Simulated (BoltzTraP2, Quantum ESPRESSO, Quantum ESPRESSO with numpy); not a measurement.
# Band extrema and thermoelectric coefficients of ZnS

Wanted: the gap, valleys, effective masses and constant-relaxation-time transport of ZnS.

Program: Quantum ESPRESSO 7.5. Level of theory: DFT PBEsol, scalar-relativistic, plane waves, PseudoDojo norm-conserving pseudopotentials. Results are calculated unless marked as measured.

**Measured values to reproduce.**

For ZnS, zincblende (literature value, sample not described, 19 K), “Electronic, vibrational, and thermodynamic properties of ZnS (zincblende and rocksalt structure)” (2009, arxiv:0911.5022) quotes earlier work: band gap (direct gap E0 at Gamma) 3.85 eV [literature value at 19 K; includes electron-phonon renormalization, which the paper puts …].

Report form: the programs' logs are mostly left out.

The database entry behind the starting cell differs from later determinations by our own check (about 0.1 % short), so it need not match the best structure at ambient conditions.

### 1. Starting point

The structure is cubic, space group F-43m (No. 216). The conventional cell has a = 5.404 Å, b = 5.404 Å, c = 5.404 Å, α = 90.00°, β = 90.00°, γ = 90.00°. Nearest to Zn lie 4 S at 2.34 Å. S has 4 Zn at 2.34 Å nearest. Farther neighbours and most contacts between anions are not listed.

### 2. A first look on a coarse mesh

A cheap first run: it tells metal from semiconductor and sets the mesh and the occupations of what follows.

probe.in

```
&control
   calculation = 'scf'
   prefix = 'x'
   outdir = './tmp'
   pseudo_dir = './pseudo'
   tprnfor = .true.
   tstress = .true.
   verbosity = 'high'
/
&system
   ibrav = 0
   nat = 2
   ntyp = 2
   ecutwfc = 84.0
   occupations = 'smearing'
   smearing = 'gaussian'
   degauss = 0.01
/
&electrons
   conv_thr = 1.0d-07
   mixing_beta = 0.7
   electron_maxstep = 100
/
ATOMIC_SPECIES
 Zn     65.3800  Zn.upf
 S      32.0600  S.upf
CELL_PARAMETERS angstrom
     0.000000000    2.702000000    2.702000000
     2.702000000    0.000000000    2.702000000
     2.702000000    2.702000000    0.000000000
ATOMIC_POSITIONS crystal
 Zn     0.750000000   0.750000000   0.750000000
 S      0.000000000   0.000000000   0.000000000
K_POINTS automatic
 6 6 6 0 0 0
```

Command:

```bash
$ OMP_NUM_THREADS=1 mpirun -n 8 pw.x -nk 8 -in probe.in > probe.out
```

Elapsed: 2.9 s, on 8 MPI ranks of Arm Neoverse V2, shared host; peak memory 0.08 GiB.

This step gave:

```yaml
free_energy: -5986.3121 eV
energy_per_atom: -2993.1560 eV
volume_per_atom: 19.73 Å³
pressure: -1.895 GPa
gap_on_the_ground_state_mesh: 1.975 eV
```

The cell starts stretched (-1.9 GPa), and the mesh shows a gap of 1.97 eV.

### 3. Ground state

The self-consistent density of the unstrained cell, on which its band runs build.

scf.in, as its differences from probe.in of step 2:

```diff
@@ -7,3 +7,2 @@
    tstress = .true.
-   verbosity = 'high'
 /
@@ -14,8 +13,7 @@
    ecutwfc = 84.0
-   occupations = 'smearing'
-   smearing = 'gaussian'
-   degauss = 0.01
+   occupations = 'fixed'
+   nbnd = 15
 /
 &electrons
-   conv_thr = 1.0d-07
+   conv_thr = 1.0d-12
    mixing_beta = 0.7
@@ -34,2 +32,2 @@
 K_POINTS automatic
- 6 6 6 0 0 0
+ 10 10 10 0 0 0
```

Command:

```bash
$ OMP_NUM_THREADS=1 mpirun -n 8 pw.x -nk 8 -in scf.in > scf.out
```

It took 7.4 s on 8 MPI ranks; peak memory 0.08 GiB; 58 s of CPU time.

Numbers from this step:

```
free energy                  : -5986.3156 eV
energy per atom              : -2993.1578 eV
pressure                     : -1.857 GPa
gap on the ground-state mesh : 1.976 eV
```

At this level the gap is 1.98 eV on the k-mesh of the self-consistent run, which can miss the band edges.

### 4. Band mesh and path

Transport needs the bands over the whole zone. They are solved at fixed density on 22×22×22 points, with empty bands.

nscf.in

```
&control
  verbosity = 'high'
   calculation = 'nscf'
   prefix = 'x'
   outdir = './tmp'
   pseudo_dir = './pseudo'
/
&system
  nbnd = 21
   ibrav = 0
   nat = 2
   ntyp = 2
   ecutwfc = 84.0
   occupations = 'fixed'
/
&electrons
  diago_full_acc = .true.
  diago_thr_init = 1.0d-9
   conv_thr = 1.0d-12
   mixing_beta = 0.7
   electron_maxstep = 100
/
ATOMIC_SPECIES
 Zn     65.3800  Zn.upf
 S      32.0600  S.upf
CELL_PARAMETERS angstrom
     0.000000000    2.702000000    2.702000000
     2.702000000    0.000000000    2.702000000
     2.702000000    2.702000000    0.000000000
ATOMIC_POSITIONS crystal
 Zn     0.750000000   0.750000000   0.750000000
 S      0.000000000   0.000000000   0.000000000
K_POINTS automatic
 22 22 22 0 0 0
```

Command:

```bash
$ OMP_NUM_THREADS=1 mpirun -n 8 pw.x -nk 8 -in nscf.in > nscf.out
```

Elapsed: 26 s, on 8 MPI ranks; peak memory 0.08 GiB; 3.5 min of CPU time.

This step gave:

```yaml
gap_on_the_band_mesh: 1.976 eV
```

### 5. Effective masses

The curvature is taken from levels at small steps around each extremum, in 13 directions and at two step lengths.

bands.in, as its differences from nscf.in of step 4:

```diff
@@ -2,3 +2,3 @@
   verbosity = 'high'
-   calculation = 'nscf'
+   calculation = 'bands'
    prefix = 'x'
@@ -32,3 +32,12 @@
  S      0.000000000   0.000000000   0.000000000
-K_POINTS automatic
- 22 22 22 0 0 0
+K_POINTS crystal
+ 106
+   0.000000000  0.000000000  0.000000000 1
+   0.000000000  0.003440293  0.003440293 1
+   0.003440293  0.000000000  0.003440293 1
+   0.003440293  0.003440293  0.000000000 1
+   0.002432655  0.002432655  0.004865309 1
+  -0.002432655  0.002432655  0.000000000 1
+   0.002432655  0.004865309  0.002432655 1
+  -0.002432655  0.000000000  0.002432655 1
+      [... 98 more points cut here ...]
```

Command:

```bash
$ OMP_NUM_THREADS=1 mpirun -n 8 pw.x -nk 8 -in bands.in > bands.out
```

Run time: 8.8 s. Hardware: 8 MPI ranks; peak memory 0.09 GiB; 70 s of CPU time.

This step gave:

```yaml
gap: 1.976 eV
least_direct_gap_at_the_extrema: 1.976 eV
```

Principal masses from central differences at 0.008 and 0.03 1/Å; none where several bands meet, where no mass tensor could be fitted or where the gap at the point is too small for a parabola; 0.04 and 0.08 1/Å away from Γ, where the plane-wave count jumps with k. Band extrema:

| band | point | k1 | k2 | k3 | valleys in the zone | degeneracy | E - E_VBM (eV) | direct gap there (eV) | m1 (m_e) | m2 (m_e) | m3 (m_e) | DOS mass of one valley (m_e) | conductivity mass (m_e) | non-parabolicity (1/eV) |
| --- | --- | --- | --- | --- | --- | --- | --- | --- | --- | --- | --- | --- | --- | --- |
| conduction | Γ | 0 | 0 | 0 | 1 | 1 | 1.976 | 1.976 | 0.162 | 0.162 | 0.162 | 0.162 | 0.162 | - |
| valence | Γ | 0 | 0 | 0 | 1 | 3 | 0 | 1.976 | - | - | - | - | - | - |

Cartesian directions of the cell. Directional masses, by row:

| band | point | branch from the edge | offset from the edge (eV) | m along 100 (m_e) | m along 010 (m_e) | m along 001 (m_e) | m along 110 (m_e) | m along 101 (m_e) | m along 011 (m_e) | m along 111 (m_e) |
| --- | --- | --- | --- | --- | --- | --- | --- | --- | --- | --- |
| conduction | Γ | 1 | 0 | 0.162 | 0.162 | 0.162 | 0.162 | 0.162 | 0.162 | 0.162 |
| valence | Γ | 1 | 0 | 0.686 | 0.686 | 0.686 | 3.53 | 3.53 | 3.53 | 1.48 |
| valence | Γ | 2 | 0 | 0.686 | 0.686 | 0.686 | 0.686 | 0.686 | 0.686 | 1.48 |
| valence | Γ | 3 | 0 | 0.176 | 0.176 | 0.176 | 0.146 | 0.146 | 0.146 | 0.138 |

The band alignment (eV, zero at the valence-band maximum):

|  | energy (eV) |
| --- | --- |
| conduction Γ | 1.98 |
| valence Γ | 0.00 |
| valence Γ | 0.00 |
| valence Γ | 0.00 |

The refined gap is 1.976 eV, within a few meV of the value on the ground-state mesh. The valence top is threefold here, which spin–orbit coupling would split.

### 6. Transport from the interpolated bands

Boltzmann transport with one relaxation time: doping only moves the chemical potential, and τ drops out of the Seebeck and Hall coefficients.

This step: DFT PBEsol, scalar-relativistic, plane waves, PseudoDojo norm-conserving pseudopotentials (Quantum ESPRESSO with numpy post-processing).

This step gave:

* hole density-of-states mass at 300 K: 2.15 m_e, all valleys
* electron density-of-states mass at 300 K: 0.168 m_e, all valleys; rough where light
* gap used: 1.976 eV

Rigid bands, constant relaxation time; rows that the mesh does not resolve are left out; x, y and z agree. Transport, by row, the first 40 of 45 rows:

| T (K) | doping (cm^-3, + holes) | mu - E_VBM (eV) | S x (uV/K) | sigma/tau x (1/(Ω m s)) | kappa_e/tau x (W/(m K s)) | S² sigma/tau x (W/(m K² s)) | R_H, B along z (cm³/C) | Lorenz number (1e-8 V²/K²) | conductivity mass (m_e) | minority/majority carriers | mean S with tau ~ 1/DOS (uV/K) |
| --- | --- | --- | --- | --- | --- | --- | --- | --- | --- | --- | --- |
| 300 | -1.00e21 | 3.143 | -12.8 | 5.71e19 | 4.41e14 | 9.33e9 | -0.00535 | 2.58 | 0.494 | 1.30e-54 | 18 |
| 300 | -3.00e20 | 2.664 | -15.4 | 2.63e19 | 1.91e14 | 6.27e9 | -0.0203 | 2.42 | 0.321 | 4.70e-46 | -1.5 |
| 300 | -1.00e20 | 2.363 | -27.2 | 1.15e19 | 8.28e13 | 8.47e9 | -0.0622 | 2.4 | 0.245 | 1.60e-40 | -10.6 |
| 300 | -3.00e19 | 2.166 | -54.5 | 4.16e18 | 2.88e13 | 1.24e10 | -0.208 | 2.31 | 0.203 | 1.10e-36 | -29 |
| 300 | -1.00e19 | 2.067 | -101.6 | 1.52e18 | 9.72e12 | 1.57e10 | -0.626 | 2.13 | 0.186 | 1.50e-34 | -67.6 |
| 300 | -1.00e18 | 1.966 | -265.6 | 1.61e17 | 9.06e11 | 1.14e10 | -6.24 | 1.87 | 0.175 | 7.30e-32 | -220.1 |
| 300 | -1.00e17 | 1.902 | -459.7 | 1.62e16 | 8.93e10 | 3.43e9 | -62.3 | 1.83 | 0.173 | 8.70e-30 | -411.6 |
| 300 | 1.00e17 | 0.1725 | 800.2 | 3.79e15 | 2.02e10 | 2.43e9 | 63.2 | 1.78 | 0.743 | 8.90e-30 | 752.8 |
| 300 | 1.00e18 | 0.1129 | 601.8 | 3.79e16 | 2.02e11 | 1.37e10 | 6.31 | 1.78 | 0.743 | 8.80e-32 | 554.6 |
| 300 | 3.00e18 | 0.0843 | 507.3 | 1.14e17 | 6.07e11 | 2.93e10 | 2.1 | 1.78 | 0.743 | 9.70e-33 | 460.4 |
| 300 | 1.00e19 | 0.0524 | 404 | 3.80e17 | 2.03e12 | 6.20e10 | 0.629 | 1.78 | 0.742 | 8.50e-34 | 358.1 |
| 300 | 3.00e19 | 0.0219 | 310.6 | 1.14e18 | 6.15e12 | 1.10e11 | 0.208 | 1.79 | 0.74 | 8.70e-35 | 267.3 |
| 300 | 1.00e20 | -0.0163 | 211 | 3.82e18 | 2.12e13 | 1.70e11 | 0.061 | 1.85 | 0.737 | 6.00e-36 | 173.9 |
| 300 | 3.00e20 | -0.0644 | 128.5 | 1.14e19 | 6.88e13 | 1.88e11 | 0.0197 | 2.01 | 0.742 | 3.10e-37 | 97.7 |
| 300 | 1.00e21 | -0.1576 | 64.7 | 3.63e19 | 2.47e14 | 1.52e11 | 0.00557 | 2.27 | 0.775 | 2.50e-39 | 42.2 |
| 600 | -3.00e20 | 2.657 | -30.7 | 2.60e19 | 3.74e14 | 2.46e10 | -0.0204 | 2.4 | 0.325 | 3.80e-23 | -2.8 |
| 600 | -1.00e20 | 2.354 | -54.3 | 1.13e19 | 1.57e14 | 3.33e10 | -0.0625 | 2.31 | 0.25 | 3.90e-20 | -20.3 |
| 600 | -3.00e19 | 2.152 | -103.3 | 4.02e18 | 5.11e13 | 4.29e10 | -0.209 | 2.12 | 0.21 | 6.60e-18 | -60.1 |
| 600 | -1.00e19 | 2.041 | -172.3 | 1.44e18 | 1.69e13 | 4.28e10 | -0.629 | 1.96 | 0.196 | 1.70e-16 | -125.5 |
| 600 | -3.00e18 | 1.957 | -264.9 | 4.46e17 | 5.00e12 | 3.13e10 | -2.1 | 1.87 | 0.19 | 2.90e-15 | -214.9 |
| 600 | -1.00e18 | 1.894 | -356.1 | 1.50e17 | 1.65e12 | 1.90e10 | -6.28 | 1.84 | 0.188 | 2.90e-14 | -304.8 |
| 600 | -1.00e17 | 1.772 | -552.9 | 1.51e16 | 1.65e11 | 4.61e9 | -62.8 | 1.82 | 0.187 | 3.10e-12 | -501 |
| 600 | 1.00e17 | 0.4015 | 884.8 | 3.72e15 | 3.99e10 | 2.91e9 | 58.8 | 1.79 | 0.757 | 3.10e-12 | 840.7 |
| 600 | 1.00e18 | 0.2824 | 686.4 | 3.72e16 | 3.99e11 | 1.75e10 | 5.88 | 1.79 | 0.757 | 3.10e-14 | 642.4 |
| 600 | 3.00e18 | 0.2254 | 591.8 | 1.12e17 | 1.20e12 | 3.91e10 | 1.96 | 1.79 | 0.757 | 3.40e-15 | 547.8 |
| 600 | 1.00e19 | 0.1627 | 488.2 | 3.72e17 | 4.00e12 | 8.87e10 | 0.587 | 1.79 | 0.757 | 3.10e-16 | 444.4 |
| 600 | 3.00e19 | 0.1044 | 394.1 | 1.12e18 | 1.20e13 | 1.73e11 | 0.195 | 1.8 | 0.757 | 3.30e-17 | 350.6 |
| 600 | 1.00e20 | 0.037 | 292.2 | 3.71e18 | 4.07e13 | 3.17e11 | 0.0582 | 1.83 | 0.759 | 2.70e-18 | 250 |
| 600 | 3.00e20 | -0.0341 | 203.2 | 1.10e19 | 1.26e14 | 4.56e11 | 0.0191 | 1.9 | 0.765 | 2.30e-19 | 163.4 |
| 600 | 1.00e21 | -0.1441 | 118.3 | 3.57e19 | 4.44e14 | 5.00e11 | 0.00552 | 2.07 | 0.789 | 8.10e-21 | 83.8 |
| 900 | -3.00e20 | 2.646 | -46.7 | 2.56e19 | 5.49e14 | 5.60e10 | -0.0205 | 2.38 | 0.33 | 2.30e-15 | -5.1 |
| 900 | -1.00e20 | 2.34 | -80.5 | 1.10e19 | 2.18e14 | 7.12e10 | -0.0629 | 2.21 | 0.256 | 3.50e-13 | -33.2 |
| 900 | -3.00e19 | 2.128 | -144 | 3.84e18 | 6.94e13 | 7.95e10 | -0.211 | 2.01 | 0.22 | 1.80e-11 | -90.6 |
| 900 | -1.00e19 | 1.999 | -222.3 | 1.36e18 | 2.32e13 | 6.70e10 | -0.633 | 1.9 | 0.208 | 2.80e-10 | -167.1 |
| 900 | -3.00e18 | 1.889 | -319.4 | 4.17e17 | 6.92e12 | 4.25e10 | -2.11 | 1.84 | 0.203 | 3.90e-9 | -263.1 |
| 900 | -1.00e18 | 1.799 | -412.1 | 1.40e17 | 2.30e12 | 2.38e10 | -6.33 | 1.83 | 0.201 | 3.70e-8 | -355.3 |
| 900 | -1.00e17 | 1.618 | -609.6 | 1.40e16 | 2.30e11 | 5.22e9 | -63.3 | 1.82 | 0.201 | 3.90e-6 | -552.6 |
| 900 | 1.00e17 | 0.6513 | 936.9 | 3.62e15 | 5.93e10 | 3.17e9 | 56.6 | 1.82 | 0.779 | 3.90e-6 | 888.7 |
| 900 | 1.00e18 | 0.4727 | 738.6 | 3.62e16 | 5.90e11 | 1.97e10 | 5.66 | 1.81 | 0.779 | 3.90e-8 | 691.9 |
| 900 | 3.00e18 | 0.3873 | 643.9 | 1.08e17 | 1.77e12 | 4.50e10 | 1.89 | 1.81 | 0.779 | 4.30e-9 | 597.3 |

Mean of the diagonal. The Seebeck coefficient by p-type doping:

| p-type doping (cm^-3) | 300 K (μV/K) | 600 K (μV/K) | 900 K (μV/K) |
| --- | --- | --- | --- |
| 1.0e17 | 800 | 885 | 937 |
| 1.0e18 | 602 | 686 | 739 |
| 3.0e18 | 507 | 592 | 644 |
| 1.0e19 | 404 | 488 | 540 |
| 3.0e19 | 311 | 394 | 446 |
| 1.0e20 | 211 | 292 | 343 |
| 3.0e20 | 128 | 203 | 252 |
| 1.0e21 | 64.7 | 118 | 160 |

Table of density of states by energy, zero at the valence-band maximum; read off at these points:

energy (eV), density of states (states/eV/cell) and a bar:
```
    -1.48       1.83 ##############################
    -1.40       1.70 ############################
    -1.20       1.82 ##############################
    -1.00       1.77 #############################
    -0.80       1.32 ######################
    -0.60       0.94 ###############
    -0.40       0.66 ###########
    -0.20       0.43 #######
     0.00       0.03 
     0.20       0.00 
     0.40       0.00 
     0.60       0.00 
     0.80       0.00 
     1.00       0.00 
     1.20       0.00 
     1.40       0.00 
     1.60       0.00 
     1.80       0.00 
     2.00       0.00 
     2.20       0.01 
     2.40       0.03 
     2.60       0.03 
     2.80       0.06 #
     3.00       0.07 #
     3.20       0.12 ##
     3.40       0.54 #########
```

Settings: bands on 22×22×22 points, 2036 star functions (5 a point), sums on 120×120×120; no shift of the gap.

The thermal density-of-states mass of electrons, 0.17 mₑ, agrees with 0.16 mₑ from the curvature and the valley count.

### 7. The same bands in BoltzTraP2

BoltzTraP2 reads the same dense bands, as an independent check.

This step: DFT PBEsol, scalar-relativistic, plane waves, PseudoDojo norm-conserving pseudopotentials; rigid bands, constant relaxation time (BoltzTraP2 26.3.1).

Command:

```bash
$ btp2 -vv -n 8 interpolate -m 10 -e -0.2 -E 0.2 x.save
$ btp2 -vv -n 8 integrate interpolation.bt2 300:801:250
```

Wall time 7.9 s (8 threads); peak memory 0.89 GiB; 10 s of CPU time.

Resolved: 1.6 or more steps of the interpolation mesh to the thermal or Fermi wavevector, and some 400 points in the thermal shell; interpolated between the rows of .condtens and .halltens to the stated doping; x, y and z agree. Transport, by row:

| T (K) | doping (cm^-3, + holes) | mu - E_VBM (eV) | S x (uV/K) | sigma/tau x (1/(Ω m s)) | kappa_e/tau x (W/(m K s)) | R_H xyz, B along z (cm³/C) | resolved by the mesh |
| --- | --- | --- | --- | --- | --- | --- | --- |
| 300 | -1.00e21 | 3.143 | -14.8 | 5.65e19 | 4.51e14 | -0.0054 | yes |
| 300 | -3.00e20 | 2.663 | -11.8 | 2.68e19 | 1.85e14 | -0.02 | yes |
| 300 | -1.00e20 | 2.364 | -27.8 | 1.17e19 | 8.19e13 | -0.0613 | no |
| 300 | -3.00e19 | 2.166 | -52 | 4.27e18 | 2.81e13 | -0.203 | no |
| 300 | -1.00e19 | 2.068 | -106.4 | 1.50e18 | 9.70e12 | -0.633 | no |
| 300 | -1.00e18 | 1.966 | -261.3 | 1.60e17 | 9.07e11 | -6.3 | no |
| 300 | 1.00e18 | 0.1128 | 600.3 | 3.82e16 | 2.04e11 | 6.08 | yes |
| 300 | 1.00e19 | 0.0523 | 402.6 | 3.82e17 | 2.05e12 | 0.605 | yes |
| 300 | 3.00e19 | 0.0218 | 309.3 | 1.15e18 | 6.21e12 | 0.2 | yes |
| 300 | 1.00e20 | -0.0164 | 210.2 | 3.82e18 | 2.14e13 | 0.0587 | yes |
| 300 | 3.00e20 | -0.0645 | 128.9 | 1.13e19 | 6.92e13 | 0.0195 | yes |
| 300 | 1.00e21 | -0.1578 | 64.9 | 3.65e19 | 2.47e14 | 0.00557 | yes |
| 550 | -1.00e21 | 3.127 | -31.5 | 5.79e19 | 9.15e14 | -0.00538 | yes |
| 550 | -3.00e20 | 2.658 | -27.3 | 2.61e19 | 3.43e14 | -0.0204 | yes |
| 550 | -1.00e20 | 2.357 | -51.5 | 1.14e19 | 1.45e14 | -0.0621 | yes |
| 550 | -3.00e19 | 2.156 | -94.8 | 4.07e18 | 4.74e13 | -0.208 | no |
| 550 | -1.00e19 | 2.047 | -163.8 | 1.45e18 | 1.57e13 | -0.629 | no |
| 550 | -1.00e18 | 1.908 | -344.1 | 1.50e17 | 1.56e12 | -6.34 | yes |
| 550 | 1.00e18 | 0.2524 | 675.3 | 3.74e16 | 3.67e11 | 5.82 | yes |
| 550 | 1.00e19 | 0.1426 | 477.2 | 3.74e17 | 3.69e12 | 0.581 | yes |
| 550 | 3.00e19 | 0.0889 | 383.2 | 1.12e18 | 1.11e13 | 0.193 | yes |
| 550 | 1.00e20 | 0.0265 | 281.7 | 3.72e18 | 3.76e13 | 0.0577 | yes |
| 550 | 3.00e20 | -0.0406 | 193.5 | 1.11e19 | 1.16e14 | 0.019 | yes |
| 550 | 1.00e21 | -0.1472 | 110.3 | 3.59e19 | 4.12e14 | 0.00553 | yes |
| 800 | -1.00e21 | 3.103 | -51.8 | 5.87e19 | 1.47e15 | -0.00541 | yes |
| 800 | -3.00e20 | 2.65 | -40.8 | 2.57e19 | 4.91e14 | -0.0206 | yes |
| 800 | -1.00e20 | 2.346 | -72.7 | 1.11e19 | 1.98e14 | -0.0626 | yes |
| 800 | -3.00e19 | 2.137 | -130.9 | 3.90e18 | 6.37e13 | -0.21 | yes |
| 800 | -1.00e19 | 2.015 | -207.7 | 1.38e18 | 2.11e13 | -0.632 | yes |
| 800 | -1.00e18 | 1.833 | -395.9 | 1.42e17 | 2.10e12 | -6.34 | yes |
| 800 | 1.00e18 | 0.4075 | 723.1 | 3.65e16 | 5.23e11 | 5.67 | yes |
| 800 | 1.00e19 | 0.2481 | 525 | 3.65e17 | 5.26e12 | 0.567 | yes |
| 800 | 3.00e19 | 0.1711 | 430.7 | 1.09e18 | 1.58e13 | 0.189 | yes |
| 800 | 1.00e20 | 0.0837 | 328.4 | 3.64e18 | 5.32e13 | 0.0565 | yes |
| 800 | 3.00e20 | -0.0044 | 237.7 | 1.08e19 | 1.63e14 | 0.0187 | yes |
| 800 | 1.00e21 | -0.1292 | 147.2 | 3.52e19 | 5.66e14 | 0.00547 | yes |

Where its mesh resolves the carriers it lies within 4 µV/K of the own sums, in the mean over directions.

### 8. Outcome

| Quantity | Value |
| --- | --- |
| gap | 1.976 eV, direct |
| valence-band maximum | Γ |
| conduction-band minimum | Γ |
| electron masses (mₑ) | 0.162, 0.162, 0.162 |
| hole masses along [100], from the top branch down (mₑ) | 0.686, 0.686, 0.176 |
| hole masses along [111], from the top branch down (mₑ) | 1.48, 1.48, 0.138 |
| Seebeck coefficient at 300 K, n-type 1e19 cm⁻³ (x, y, z) | -102, -102, -102 µV/K |
| Seebeck coefficient at 300 K, p-type 1e19 cm⁻³ (x, y, z) | 404, 404, 404 µV/K |

In words: ZnS has a direct gap of 1.98 eV at this level, from Γ to Γ, with conductivity masses of 0.16 mₑ (from the curvature) for electrons and 0.74 mₑ (thermal average) for holes. The conduction valley is nearly isotropic. The valence top is 3-fold degenerate, so holes have several branches whose masses depend on direction. At 1e20 cm⁻³ and 300 K the power factor over τ is larger for holes, by a factor of 20; equal relaxation times are assumed, which favours heavy bands. BoltzTraP2 and the finer own interpolation differ by 1 µV/K in the median over 8 shared points, 4 at most. In a two-band k·p picture mₑ/m* = 1 + E_P/E_g, which gives a Kane energy of 10 eV: the mass scales with the gap, so a level that opens the gap makes the electrons heavier. Between 1e17 and 1e18 cm⁻³ the Seebeck coefficient of holes falls by 198 µV/K, the (k/e) ln 10 = 198 µV/K a decade of a non-degenerate gas. Semilocal functionals usually give gaps that are too small, and light masses that are too light along with them. Without spin–orbit coupling the valence top is threefold; the coupling would split off one band and change the heavy-hole masses.

Computed beside measured:

```
                  quantity  measured  PBEsol PseudoDojo norm-conserving, Quantum ESPRESSO
band gap (direct gap) (eV)      3.85                                      1.98 (-1.87 eV)
```

Measured values from arxiv:0911.5022 (2009).

How well it matches: The band gap is off by -1.87 eV: a clear miss. Local and semilocal functionals usually give gaps below the measured ones. Zero-point and thermal motion shift the measured gap.

[Launcher and loader lines and one remark on files are left out of these logs.]

[Logs are printed without paths, hosts, clocks, repeated set-up lines and the standing remarks that a program may print on its own settings, such as how far it seeks lower states.]

[Hosts, paths, dates, database ids (printed as entryN), source tags and the programs' standing remarks are cut or masked in the printed files.]
